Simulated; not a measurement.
# The (100) face of fcc Au (6-atom slab): surface electronic structure, part 2 of 2

Aim: the bands that angle-resolved photoemission would see on the (100) face of fcc Au (6-atom slab), and the vacuum level. Spin–orbit coupling is left out of the bands unless a step names it.

DFT, PBEsol, plane-wave PAW, default files, scalar-relativistic.

So far, work function, upper face (eV): step 3 (relaxing the atoms) 5.16.

## (4) Layer-resolved bands, DOS and potential (continued)

Regions along c: top from 15.1 to 22.2 Å, middle from 11.0 to 15.1 Å.

States with weight above 0.08 nearest the zero at (½,0) of the zone, within the window kept, -7.9 to 1.4 eV (levels that the program groups as degenerate share a row):

```tsv
E (eV)	weight, total	weight, top	weight, middle
-5.26	2.00	0.69	0.62
-4.17	2.00	0.62	0.76
-2.97	2.00	0.86	0.28
-2.96	2.00	0.46	1.07
-2.35	2.00	0.91	0.18
-2.00	2.00	0.64	0.71
-1.96	2.00	0.62	0.76
-1.59	2.00	0.00	2.00
-1.55	2.00	1.00	0.00
-1.06	2.00	1.00	0.00
```

States with weight above 0.08 nearest the zero at Γ of the zone, within the window kept, -7.9 to 1.4 eV (levels that the program groups as degenerate share a row):

```tsv
E (eV)	weight, total	weight, top	weight, middle
-2.68	2.00	0.55	0.90
-2.51	1.00	0.35	0.30
-2.18	1.00	0.15	0.69
-1.99	2.00	0.94	0.13
-1.96	1.00	0.35	0.31
-1.83	1.00	0.49	0.02
-1.81	1.00	0.45	0.10
-1.65	2.00	0.64	0.73
0.21	1.00	0.44	0.12
1.26	1.00	0.39	0.22
```

States with weight above 0.08 nearest the zero at (0,½) of the zone, within the window kept, -7.9 to 1.4 eV (levels that the program groups as degenerate share a row):

```tsv
E (eV)	weight, total	weight, top	weight, middle
-4.15	2.00	0.80	0.39
-3.56	2.00	0.75	0.51
-3.23	2.00	0.79	0.42
-2.71	2.00	0.47	1.06
-2.16	2.00	0.90	0.20
-2.14	2.00	0.63	0.73
-1.91	2.00	0.71	0.59
-0.50	2.00	0.49	1.02
-0.14	2.00	0.57	0.86
0.14	2.00	0.99	0.01
```

States with weight above 0.08 nearest the zero at (½,½) of the zone, within the window kept, -7.9 to 1.4 eV (levels that the program groups as degenerate share a row):

```tsv
E (eV)	weight, total	weight, top	weight, middle
-4.15	2.00	0.80	0.39
-3.56	2.00	0.75	0.51
-3.23	2.00	0.79	0.42
-2.71	2.00	0.47	1.06
-2.16	2.00	0.90	0.20
-2.14	2.00	0.63	0.73
-1.91	2.00	0.71	0.59
-0.50	2.00	0.49	1.02
-0.14	2.00	0.57	0.86
0.14	2.00	0.99	0.01
```

The largest force component on a free atom is 0.014 eV/Å, so the atoms are at rest for these settings too. At the Fermi level the DOS is 1.78 states/eV a cell.

## (5) Core holes

System of this step: Au. The cell holds 24 atoms: 24 Au. Cell: a = 5.756 Å, b = 8.140 Å, c = 26.175 Å, α = 90.0°, β = 90.0°, γ = 135.0°. It derives from Au. How the cell was made: stoichiometric; both faces alike. Regions: L1, 4 atoms (4 Au); L2, 4 atoms (4 Au); L3, 4 atoms (4 Au); mid, 4 atoms (4 Au); rest, 8 atoms (8 Au). Vacuum lies along c.

XPS shifts tell sites apart. Each chosen atom gets a core hole in a self-consistent pass of its own, in a cell repeated 2×2×1 to part the hole from its images.

Contents of input.yaml:

```yaml
crystal:
  lattice:
    - [5.7558491988, 0.0, 0.0]
    - [-5.7558491988, 5.7558491988, 0.0]
    - [0.0, 0.0, 26.175]
  atoms:
    - { symbol: Au_h, position: [0.5, 0.5, 0.6943110042] }
    - { symbol: Au, position: [0.5, 1.0, 0.6943110042] }
    - { symbol: Au, position: [1.0, 0.5, 0.6943110042] }
    - { symbol: Au, position: [1.0, 1.0, 0.6943110042] }
    - { symbol: Au_h, position: [0.5, 0.25, 0.6171752062] }
    - { symbol: Au, position: [0.5, 0.75, 0.6171752062] }
    - { symbol: Au, position: [1.0, 0.25, 0.6171752062] }
    - { symbol: Au, position: [1.0, 0.75, 0.6171752062] }
    - { symbol: Au_h, position: [0.5, 0.5, 0.53887297] }
    - { symbol: Au, position: [0.5, 1.0, 0.53887297] }
    - { symbol: Au, position: [1.0, 0.5, 0.53887297] }
    - { symbol: Au, position: [1.0, 1.0, 0.53887297] }
    - { symbol: Au_h, position: [0.5, 0.25, 0.46112703] }
    - { symbol: Au, position: [0.5, 0.75, 0.46112703] }
    - { symbol: Au, position: [1.0, 0.25, 0.46112703] }
    - { symbol: Au, position: [1.0, 0.75, 0.46112703] }
    - { symbol: Au, position: [0.5, 0.5, 0.3828247938] }
    - { symbol: Au, position: [0.5, 1.0, 0.3828247938] }
    - { symbol: Au, position: [1.0, 0.5, 0.3828247938] }
    - { symbol: Au, position: [1.0, 1.0, 0.3828247938] }
    - { symbol: Au, position: [0.5, 0.25, 0.3056889958] }
    - { symbol: Au, position: [0.5, 0.75, 0.3056889958] }
    - { symbol: Au, position: [1.0, 0.25, 0.3056889958] }
    - { symbol: Au, position: [1.0, 0.75, 0.3056889958] }
kpoints:
  mp_grid: { grid: [10, 10, 1] }
scf:
  occupations: { method: fermi_dirac, width: 0.05 }
  n_extra_bands: 8
hamiltonian:
  xc: pbesol
  pseudopotentials: { kind: paw }
output:
  forces: true
  write_potential: true
  volumetric_format: []
  core_levels:
    shells: { Au_h: "4f" }
    counted_from: fermi_level
    add_spin: always
```

Started as:

```bash
> dft run input.yaml --threads 8 --pin off --max-ram 23552MiB --backend cpu --events-out ev --progress --plain --runs-dir out
```

Wall time 18 min (8 threads of Arm Neoverse V2, shared host); peak memory 13 GiB.

Numbers from this step:

* free energy: -312165.4955 eV
* energy at zero smearing: -312165.4704 eV
* smearing term TS: 0.05036 eV
* Fermi energy: 6.863 eV
* symmetry operations: 2
* work function, upper face: 5.190 eV
* work function, lower face: 5.190 eV

Levels are total-energy differences with one electron taken from the core. The electron goes to the Fermi level, so the difference is a binding energy from E_F. The hole's nearest image is 5.8 Å away.

```tsv
atom	region	shell	level (eV)	shift (eV)	j lines (eV)	doubts
Au1	layer 1	4f	84.46	-0.46	86.54 / 82.90	-
Au5	layer 2	4f	84.88	-0.05	86.96 / 83.32	-
Au9	layer 3	4f	84.92	-0.00	87.01 / 83.36	-
Au13	middle	4f	84.92	+0.00	87.01 / 83.36	-
```

Levels of p, d and f shells are means over their two j lines, weighted by degeneracy; the splitting comes from the atom's own solve. Shifts count from the last listed atom of each element.

The Au 4f lines of the listed atoms alone (other atoms of the cell aren't counted), as Gaussians 0.3 eV wide, no depth weighting. Table of intensity by Au 4f level; read off at these points:

```tsv
Au 4f level (eV)	intensity (%)
82.20	0
82.40	0.0183
82.60	2.33
82.80	25.5
82.91	34.0
83.00	27.3
83.20	55.3
83.36	100.0
83.40	91.8
83.60	14.6
83.80	0.217
84.00	3.0e-4
84.20	0
84.40	0
84.60	0
84.80	0
85.00	0
85.20	0
85.40	0
85.60	0
85.80	0
86.00	0.00305
86.20	0.695
86.40	13.5
86.60	23.8
86.80	28.3
87.00	75.0
87.20	21.0
87.40	0.549
87.60	0.00131
```

## (6) Summary of results

```
work function                                                                 : 5.19 eV
states held at the top                                                        : 0.14 eV at (0,½) (50 % on each face); -1.06 eV at (½,0) (50 % on each face); -1.55 eV at (½,0) (50 % on each face); -1.83 eV at Γ (49 % on each face)
Au 5d centre of the filled part above −10 eV, from the plotted curve, layer 1 : -3.49 eV
Au 5d centre of the filled part above −10 eV, from the plotted curve, layer 3 : -4.14 eV
Au 5d centre of the filled part above −10 eV, from the plotted curve, middle  : -4.14 eV
Au core shifts among the listed atoms, from the last listed one               : -0.46 to +0.00 eV
```

In words: The Fermi level of the (100) face of fcc Au (6-atom slab) lies 5.19 eV below the vacuum. 4 levels of weight over 0.3 between −3.0 and 1.4 eV at the labelled points keep to the outer layers (over 36 % in the top region, under 6 % in the middle), as surface states do (in so thin a slab a quantum-well level with a node in the middle can look the same); of these the nearest to the zero is at 0.14 eV ((0,½)), an empty state that only inverse or two-photon photoemission would see. Core shifts: Au -0.46 to +0.00 eV. Among the sites run, the most bound Au 4f level is that of Au13 (middle), tied with Au9, bonded to 12 Au; the least bound, 0.46 eV shallower, that of Au1 (layer 1), bonded to 8 Au. At 21.2 eV the valence spectrum has its highest listed peaks within 10.8 eV at 2.0 eV (Au 5d), 3.4 eV (Au 5d) and 4.3 eV (Au 5d). At 1486.7 eV the valence spectrum has its highest listed peaks within 11.2 eV at 2.0 eV (Au 5d), 3.4 eV (Au 5d) and 4.3 eV (Au 5d). The shell named is the one with most of the intensity, cross sections included, not always the one with most states there. Small or evenly spaced maxima in the DOS and spectra can be ripples of the k-mesh or the slab's few quantum-well levels. Spin–orbit coupling is left out, which matters for the heavy atoms here. The slab's own atoms span 10.2 Å, so bulk bands appear as a few quantum-well levels, and states of the two faces can mix.

[Logs are printed without paths, hosts, clocks, repeated set-up lines and the standing remarks that a program may print on its own settings, such as how far it seeks lower states.]

[Hosts, paths, dates, database ids (printed as entryN), source tags and the programs' standing remarks are cut or masked in the printed files.]

[Maps of the electrostatic potential energy from the program leave out the sawtooth potential of an applied field or a dipole correction, so their vacuum need not be flat; work functions include it.]
